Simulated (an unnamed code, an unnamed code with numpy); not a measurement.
# Band extrema and thermoelectric coefficients of GaAs, part 3 of 3

Aim: where do the bands of GaAs have their extrema, how heavy are electrons and holes, and what Seebeck coefficient follows?

unnamed code; DFT r2SCAN, scalar-relativistic, plane waves, PAW; PAW set soft_1.

So far, gap on the ground-state mesh (eV): step 2 (a first look on a coarse mesh) 1.02; step 3 (relaxing cell and atoms, k-mesh 8×8×8, smearing width 0.02 eV) 0.970; step 8 (k-mesh 8×8×8, smearing width 0.01 eV, other band count) 0.970.

## Step 9: Transport from the interpolated bands

Boltzmann transport with one relaxation time: doping only moves the chemical potential, and τ drops out of the Seebeck and Hall coefficients.

This step: DFT r2SCAN, scalar-relativistic, plane waves, PAW; PAW set soft_1 (unnamed code with numpy post-processing).

Numbers from this step:

| Item | Value |
| --- | --- |
| hole density-of-states mass at 300 K | 1.09 m_e, all valleys |
| electron density-of-states mass at 300 K | 0.0606 m_e, all valleys; rough where light |
| gap used | 0.9699 eV |

Rigid bands, constant relaxation time; rows that the mesh does not resolve are left out; x, y and z agree. Transport, by row, the first 40 of 43 rows:

```
T (K)  doping (cm^-3, + holes)  mu - E_VBM (eV)  S x (uV/K)  sigma/tau x (1/(Ω m s))  kappa_e/tau x (W/(m K s))  S² sigma/tau x (W/(m K² s))  R_H, B along z (cm³/C)  Lorenz number (1e-8 V²/K²)  conductivity mass (m_e)  minority/majority carriers  mean S with tau ~ 1/DOS (uV/K)
  300                 -1.00e21            1.759       -31.5                  1.30e20                    9.55e14                      1.29e11                -0.00515                        2.46                    0.217                    8.00e-32                            15.1
  300                 -3.00e20             1.55       -44.8                  4.84e19                    3.41e14                      9.71e10                 -0.0179                        2.35                    0.175                    8.70e-28                           -21.4
  300                 -1.00e20            1.435       -74.7                  1.90e19                    1.39e14                      1.06e11                 -0.0579                        2.43                    0.148                    2.30e-25                            22.4
  300                 -3.00e19            1.345         -69                  7.49e18                    6.97e13                      3.57e10                  -0.207                         3.1                    0.113                    2.40e-23                            50.2
  300                  1.00e17           0.1461         734                  7.20e15                    4.39e10                       3.88e9                    77.2                        2.03                    0.391                    5.40e-14                           659.5
  300                  1.00e18           0.0863       535.9                  7.21e16                    4.39e11                      2.07e10                    7.71                        2.03                    0.391                    5.40e-16                           461.6
  300                  3.00e18           0.0573       441.8                  2.17e17                    1.32e12                      4.24e10                    2.56                        2.03                     0.39                    5.80e-17                           368.2
  300                  1.00e19           0.0242       340.1                  7.30e17                    4.40e12                      8.45e10                   0.756                        2.01                    0.386                    4.90e-18                           268.7
  300                  3.00e19          -0.0095       250.6                  2.24e18                    1.32e13                      1.41e11                   0.242                        1.96                    0.378                    4.40e-19                           186.9
  300                  1.00e20          -0.0567       157.6                  7.80e18                    4.42e13                      1.94e11                  0.0665                        1.89                    0.361                    2.10e-20                           120.5
  300                  3.00e20          -0.1266        79.5                  2.38e19                    1.48e14                      1.51e11                    0.02                        2.07                    0.355                    4.70e-22                            60.6
  300                  1.00e21          -0.2835        35.6                  7.04e19                    5.09e14                      8.92e10                 0.00547                        2.41                    0.401                    3.30e-25                            17.3
  600                 -1.00e21            1.742       -60.8                  1.26e20                    1.88e15                      4.66e11                -0.00521                        2.49                    0.224                    2.10e-16                             9.5
  600                 -3.00e20            1.537       -88.7                  4.70e19                    6.63e14                      3.70e11                 -0.0181                        2.35                     0.18                    3.80e-14                           -12.6
  600                 -1.00e20            1.409      -126.8                  1.84e19                    2.90e14                      2.95e11                  -0.059                        2.63                    0.153                    1.30e-12                            51.4
  600                 -3.00e19            1.295        -130                  7.03e18                    1.50e14                      1.19e11                  -0.215                        3.56                     0.12                    4.10e-11                            21.2
  600                 -1.00e19            1.176      -118.2                  3.05e18                    5.92e13                      4.26e10                  -0.647                        3.23                   0.0924                     1.20e-9                           -42.9
  600                 -1.00e18           0.9752      -240.9                  3.82e17                    5.21e12                      2.22e10                   -6.38                        2.27                   0.0738                     5.90e-7                          -190.9
  600                 -1.00e17           0.8441      -430.4                  3.93e16                    5.08e11                       7.28e9                   -63.7                        2.16                   0.0718                     7.50e-5                          -381.1
  600                  1.00e17           0.3528       815.6                  7.62e15                    8.61e10                       5.07e9                    64.8                        1.88                     0.37                     7.70e-5                           717.8
  600                  1.00e18           0.2336         618                  7.62e16                    7.84e11                      2.91e10                     6.5                        1.72                     0.37                     7.70e-7                           566.7
  600                  3.00e18           0.1764       523.5                  2.29e17                    2.35e12                      6.27e10                    2.16                        1.71                     0.37                     8.40e-8                           472.8
  600                  1.00e19            0.113         420                  7.63e17                    7.86e12                      1.35e11                   0.647                        1.72                    0.369                     7.40e-9                           370.4
  600                  3.00e19           0.0527       326.2                  2.30e18                    2.38e13                      2.44e11                   0.213                        1.73                    0.368                    7.70e-10                           279.1
  600                  1.00e20          -0.0212       225.2                  7.69e18                    8.16e13                      3.90e11                  0.0621                        1.77                    0.366                    5.50e-11                           184.9
  600                  3.00e20          -0.1104       138.8                  2.28e19                    2.64e14                      4.40e11                  0.0197                        1.93                     0.37                    3.30e-12                             105
  600                  1.00e21          -0.2751        71.1                  6.98e19                    9.46e14                      3.53e11                 0.00544                        2.26                    0.404                    4.10e-14                            40.2
  900                 -1.00e21            1.717         -91                  1.22e20                    2.70e15                      1.01e12                -0.00527                        2.47                    0.232                    4.30e-11                             2.6
  900                 -3.00e20             1.51      -129.9                  4.49e19                    9.87e14                      7.58e11                 -0.0185                        2.44                    0.188                     2.10e-9                             9.8
  900                 -1.00e20            1.367      -172.6                  1.74e19                    4.41e14                      5.19e11                 -0.0605                        2.81                    0.162                     3.90e-8                            28.8
  900                 -3.00e19            1.232      -195.7                  6.41e18                    2.11e14                      2.46e11                  -0.222                        3.66                    0.132                     7.50e-7                           -22.5
  900                 -1.00e19            1.112      -214.9                  2.60e18                    9.06e13                      1.20e11                  -0.685                        3.88                    0.109                     1.10e-5                           -84.7
  900                 -3.00e18           0.9917      -271.8                  8.87e17                    2.92e13                      6.55e10                   -2.28                        3.65                   0.0953                     1.70e-4                          -166.3
  900                 -1.00e18           0.8954      -349.2                  3.11e17                    1.01e13                      3.79e10                    -6.8                        3.59                   0.0907                      0.0017                          -250.1
  900                 -1.00e17           0.7225      -478.9                  3.81e16                    3.66e12                       8.74e9                   -54.6                        10.7                        -                        0.14                          -430.8
  900                  1.00e17            0.569       274.7                  1.38e16                    7.27e12                       1.04e9                   -37.7                        58.3                        -                        0.14                          -560.6
  900                  1.00e18           0.4017       652.9                  7.56e16                    2.46e12                      3.22e10                    5.74                        3.62                    0.374                      0.0019                           189.1
  900                  3.00e18           0.3164       569.3                  2.25e17                    3.93e12                      7.28e10                    2.01                        1.94                    0.376                     2.10e-4                           458.1
  900                  1.00e19            0.222         467                  7.48e17                    1.18e13                      1.63e11                   0.606                        1.75                    0.377                     1.80e-5                             414
  900                  3.00e19           0.1341         373                  2.24e18                    3.52e13                      3.12e11                   0.201                        1.74                    0.377                     2.00e-6                           325.9
```

Mean of the diagonal. Seebeck coefficient against p-type doping:

```
p-type doping (cm^-3)  300 K (μV/K)  600 K (μV/K)  900 K (μV/K)
               1.0e17           734           816           275
               1.0e18           536           618           653
               3.0e18           442           524           569
               1.0e19           340           420           467
               3.0e19           251           326           373
               1.0e20           158           225           271
               3.0e20          79.5           139           183
               1.0e21          35.6          71.1           103
```

Density of states against energy, zero at the valence-band maximum; read off at these points:

energy (eV), density of states (states/eV/cell) and a bar:
```
    -1.48       1.35 ##############################
    -1.40       1.31 #############################
    -1.20       1.22 ###########################
    -1.00       0.77 #################
    -0.80       0.60 #############
    -0.60       0.46 ##########
    -0.40       0.32 #######
    -0.20       0.21 #####
     0.00       0.01 
     0.20       0.00 
     0.40       0.00 
     0.60       0.00 
     0.80       0.00 
     1.00       0.00 
     1.20       0.00 
     1.40       0.05 #
     1.60       0.12 ###
     1.80       0.29 ######
     2.00       0.57 #############
     2.20       0.80 ##################
     2.40       1.13 #########################
```

The hot, lightly doped rows show conduction by both carriers. Its onset is set by the gap, which a semilocal level does not get right.

Settings: bands on 18×18×18 points, 1247 star functions (5 a point), sums on 108×108×108; no shift of the gap.

The thermal density-of-states mass of electrons, 0.061 mₑ, differs from 0.051 mₑ from the curvature and the valley count: the sum on the mesh is rough for so light a band.

## Step 10: Outcome

- gap: 0.970 eV, direct
- valence-band maximum: Γ
- conduction-band minimum: Γ
- electron masses (mₑ): 0.0512, 0.0512, 0.0512
- hole masses along [100], from the top branch down (mₑ): 0.341, 0.341, 0.0507
- hole masses along [111], from the top branch down (mₑ): 0.794, 0.794, 0.0434
- Seebeck coefficient at 300 K, p-type 1e19 cm⁻³ (x, y, z): 340, 340, 340 µV/K

What this shows: GaAs has a direct gap of 0.97 eV at this level, from Γ to Γ, with conductivity masses of 0.051 mₑ (from the curvature) for electrons and 0.39 mₑ (thermal average) for holes. The conduction valley is nearly isotropic. It turns non-parabolic quickly (1.1 per eV), so the mass rises with filling. The valence top is 3-fold degenerate, so holes have several branches whose masses depend on direction. Spin–orbit coupling, left out here, would split a branch off, which lowers the hole density of states and the p-type Seebeck coefficient. At 1e20 cm⁻³ and 300 K the power factor over τ is larger for holes, by a factor of 1.8; equal relaxation times are assumed, which favours heavy bands. At low doping and high temperature, carriers excited across this gap cut the Seebeck coefficient and raise the Lorenz number. In a two-band k·p picture mₑ/m* = 1 + E_P/E_g, which gives a Kane energy of 18 eV: the mass scales with the gap, so a level that opens the gap makes the electrons heavier. Between 1e17 and 1e18 cm⁻³ the Seebeck coefficient of holes falls by 198 µV/K, the (k/e) ln 10 = 198 µV/K a decade of a non-degenerate gas. Semilocal functionals usually give gaps that are too small, and light masses that are too light along with them. Spin–orbit coupling is left out, which can shift and split bands of the heavier elements. The PAW files were made for PBE, whichever functional acts on the valence electrons.

Comparison with the measured values:

| quantity | measured | r2SCAN |
| --- | --- | --- |
| band gap (direct gap) (eV) | 1.412 | 0.97 (-0.44 eV) |

Measured values from arxiv:0805.2212 (2008).

Verdict: The band gap is off by -0.44 eV: a clear miss. Local and semilocal functionals usually give gaps below the measured ones. Zero-point and thermal motion shift the measured gap.

Measured cost of this study's runs, whether or not they are used above (unnamed code, r2SCAN, GaAs, 2 atoms, cutoff 500 eV), all on 4 threads of Intel Xeon at 2.50GHz (Skylake/Cascade Lake), shared host:

| run | k-mesh | dense mesh | runs | wall time |
| --- | --- | --- | --- | --- |
| SCF | 6×6×6 | – | 1 | 2.9 s |
| cell relaxation | 8×8×8 | – | 2 | 6.4 to 14 s each |
| SCF, dense-mesh levels and bands, from a saved state | 8×8×8 | 18×18×18 | 1 | 12 s |
| SCF and states at listed k-points, from a saved state | 8×8×8 | – | 3 | 3.8 to 11 s each |

Each time is that of one step. Some steps read the files of earlier runs, which need not all be listed here.

[Launcher and loader lines and one remark on files are left out of these logs.]

[Logs are printed without paths, hosts, clocks, repeated set-up lines and the standing remarks that a program may print on its own settings, such as how far it seeks lower states.]

[Hosts, paths, dates, database ids (printed as entryN), source tags and the programs' standing remarks are cut or masked in the printed files.]
